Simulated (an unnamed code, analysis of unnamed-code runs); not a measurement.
# Migration in Ba2ZnF6 (I4/mmm): V_F hop (2.9 Å), charge 0, part 2 of 4

How high is the barrier when F changes place in Ba2ZnF6 (I4/mmm)? The case: V_F hop (2.9 Å), charge 0, in a cell of 54 host atoms with 1 F taken out.

unnamed code; plane-wave PAW DFT, PBEsol; nudged elastic band between two relaxed defect structures.

So far: Starting point; Relaxation of the start point, charge 0.

**3. Relaxation of the end point, charge 0**

Level of this step: plane-wave PAW DFT, PBEsol; relaxation of all atoms of a defect supercell (unnamed code).

The end point is relaxed in the same cell and settings, so that the two energies compare. Atoms more than 3.2 Å from the middle of the hop start where the first relaxation left them, the nearer ones on or close to their ideal places, with small random displacements.

File q0_M1.end/input.yaml:

```yaml
crystal:
  lattice:
    - [0.0, -8.21403502, 0.0]
    - [12.32105253, 0.0, 0.0]
    - [-2.05350875, 2.05350875, 7.92981408]
  atoms:
    - { symbol: Ba, position: [0.42242598, 0.27911582, 0.69281119] }
    - { symbol: Ba, position: [0.07120686, 0.05147096, 0.30605973] }
[... 7 atom lines left out ...]
    - { symbol: Ba, position: [0.4244274, 0.61628494, 0.69770961] }
[... 1 atom line left out ...]
    - { symbol: Zn, position: [0.25, 0.5, 0.0] }
    - { symbol: F, position: [0.31114189, 0.54076126, 0.24456755] }
    - { symbol: F, position: [0.18885811, 0.45923874, 0.75543245] }
    - { symbol: F, position: [0.19738586, 0.33110424, -0.00224901] }
[... 2 atom lines left out ...]
    - { symbol: F, position: [0.00317181, 0.52059963, 0.00957136] }
[... 2 atom lines left out ...]
    - { symbol: Zn, position: [0.25557687, 0.83514017, 0.0016424] }
[... 2 atom lines left out ...]
    - { symbol: F, position: [0.5, 0.5, 0.0] }
[... 14 atom lines left out ...]
    - { symbol: Zn, position: [0.73751698, 0.49618722, -0.00233957] }
[... 6 atom lines left out ...]
    - { symbol: Ba, position: [0.5755726, 0.7170484, 0.30229039] }
[... 3 atom lines left out ...]
    - { symbol: F, position: [0.74212027, 0.66369969, -0.02331574] }
[... 2 atom lines left out ...]
    - { symbol: F, position: [0.5153573, 0.82943524, 0.05536587] }
basis:
  ecutwfc: 420
  xc_grid: 2
hamiltonian:
  xc: pbesol
kpoints:
  mp_grid: { grid: [1, 1, 1], shift: [0.25, 0.25, 0.25] }
magnetization:
  spin_polarized: true
  initial_magnetization: 1
  spin_locking: { lock_magnetization: hard }
scf:
  occupations: { method: fixed }
  max_iter: 120
output:
  forces: true
relax:
  f_tol: 0.02
  max_steps: 70
  random_displacement: { amplitude: 0.01, seed: 2529 }
```

Started as:

```
$ dft run input.yaml --threads 4 --pin off --max-ram 14131MiB --backend cpu --events-out ev --progress --plain --runs-dir out
```

Numbers of over 12 decimals in the logs are rounded to 6 here.

What it wrote:

```text
[...]
Crystal: 53 atoms, lattice volume = 802.541 Å³
Basis set: ecut = 420 eV, 15695 PW (Γ), exchange–correlation on 120×180×120 points (8 copies of the dense FFT grid, shifted against one another)
Bands: 272, of which v1, the nominal top of the filled ones, is band 219 counted from 1 (218 counted from 0)
Symmetry: 1 space group operations
k-points: 1
[...]
Starting moments: Σ|m| = 1 μB on 53 of 53 sites
[...]
SCF iter   1: F=—  HF=-118191.361627 eV  |F-HF|=—  |Δ(HF+E_count)|=         —  Δρ=8.82e-2 (↑8.82e-2 ↓8.82e-2)  dr2=2.14e2  dr2_m=6.05e-2  M=1.000 μB ∫|m|=1.068 μB  β_m=0.30  ethr=3.10e-3  ⟨swp⟩=7.0  Hψ=2050  notcnv=0  defer=102
[...]
F+E_penalty+E_count = -118130.48630597 eV   max|allowed force component| = 1.703e-2 eV/Å
  atoms:
    - { symbol: Ba, position: [0.423798, 0.283251, 0.696179] }
    - { symbol: Ba, position: [0.073925, 0.050101, 0.306458] }
    [... 7 atoms left out ...]
    - { symbol: Ba, position: [0.429555, 0.614112, 0.689663] }
    [... 1 atom left out ...]
    - { symbol: Zn, position: [0.254141, 0.510270, 0.002233] }
    - { symbol: F, position: [0.322466, 0.541382, 0.244902] }
    - { symbol: F, position: [0.190124, 0.461392, 0.758641] }
    [... 3 atoms left out ...]
    - { symbol: F, position: [0.003018, 0.538567, 0.007606] }
    [... 5 atoms left out ...]
    - { symbol: F, position: [0.503682, 0.464552, -0.004715] }
    [... 14 atoms left out ...]
    - { symbol: Zn, position: [0.753464, 0.499028, -0.000947] }
    [... 6 atoms left out ...]
    - { symbol: Ba, position: [0.587610, 0.716636, 0.307197] }
    [... 3 atoms left out ...]
    - { symbol: F, position: [0.710895, 0.662166, -0.015485] }
    [... 2 atoms left out ...]
    - { symbol: F, position: [0.514812, 0.838010, 0.064515] }
[key lines of the parts left out:]
SCF converged after 8 iterations
Magnetization: 1.0000 μB (219.0000 up, 218.0000 down)
Free energy (F): -118130.486306 eV
Fermi energy:    8.777243 (↑ 8.777243, ↓ 5.441446) eV
```

Run time: 1.9 min. Hardware: 4 threads of Arm Neoverse V2, shared host; peak memory 2.2 GiB.

Step by step:

| step | energy less that of the first step (eV) | largest force component (eV/Å) |
| --- | --- | --- |
| 1 | 0.0000 | 1.1336 |
| 2 | 0.0315 | 0.8193 |
| 3 | -0.1907 | 0.6379 |
| 4 | -0.2532 | 0.2052 |
| 5 | -0.2889 | 0.0690 |
| 6 | -0.3094 | 0.0510 |
| 7 | -0.3129 | 0.0170 |

Relaxation step 2 was tried and not accepted.

The atoms that moved most (Å, from the sites as typed, ahead of the random displacement):

| atom | dx | dy | dz | length |
| --- | --- | --- | --- | --- |
| F24 | -0.427 | -0.039 | -0.039 | 0.431 |
| F50 | -0.035 | 0.273 | 0.061 | 0.282 |
| F18 | 0.225 | -0.002 | -0.017 | 0.226 |
| Zn21 | -0.153 | 0.016 | -0.006 | 0.154 |
| F6 | -0.036 | 0.130 | -0.013 | 0.136 |
| Zn39 | 0.032 | -0.127 | 0.010 | 0.132 |
| Zn12 | 0.122 | -0.029 | 0.016 | 0.126 |
| F27 | -0.110 | 0.038 | -0.036 | 0.122 |

Neighbours of F24 at the end:

| atom | distance (Å) |
| --- | --- |
| Zn39 | 2.086 |
| Zn12 | 2.136 |
| F40 | 2.838 |
| F41 | 2.841 |
| F14 | 2.844 |
| F13 | 2.848 |
| Ba1 | 2.872 |
| Ba38 | 2.915 |
| F15 | 2.972 |

Numbers from this step:

```
free energy                                                                                       : -118130.4863 eV
total moment                                                                                      : 1 μB
integral of the absolute spin density                                                             : 1.040 μB
spin contamination                                                                                : 0.001558
r.m.s. move of the farther half of the atoms                                                      : 0.1789 Å
largest move from the ideal geometry of this structure, a common shift of the far atoms taken out : 0.5271 Å
```

The relaxation gained 0.313 eV and ended with a largest force component of 0.017 eV/Å. The end lies 0.043 eV below the start.

(Part 2 of 4 ends here.)

[Logs are printed without paths, hosts, clocks, repeated set-up lines and the standing remarks that a program may print on its own settings, such as how far it seeks lower states.]

[Hosts, paths, dates, database ids (printed as entryN), source tags and the programs' standing remarks are cut or masked in the printed files.]
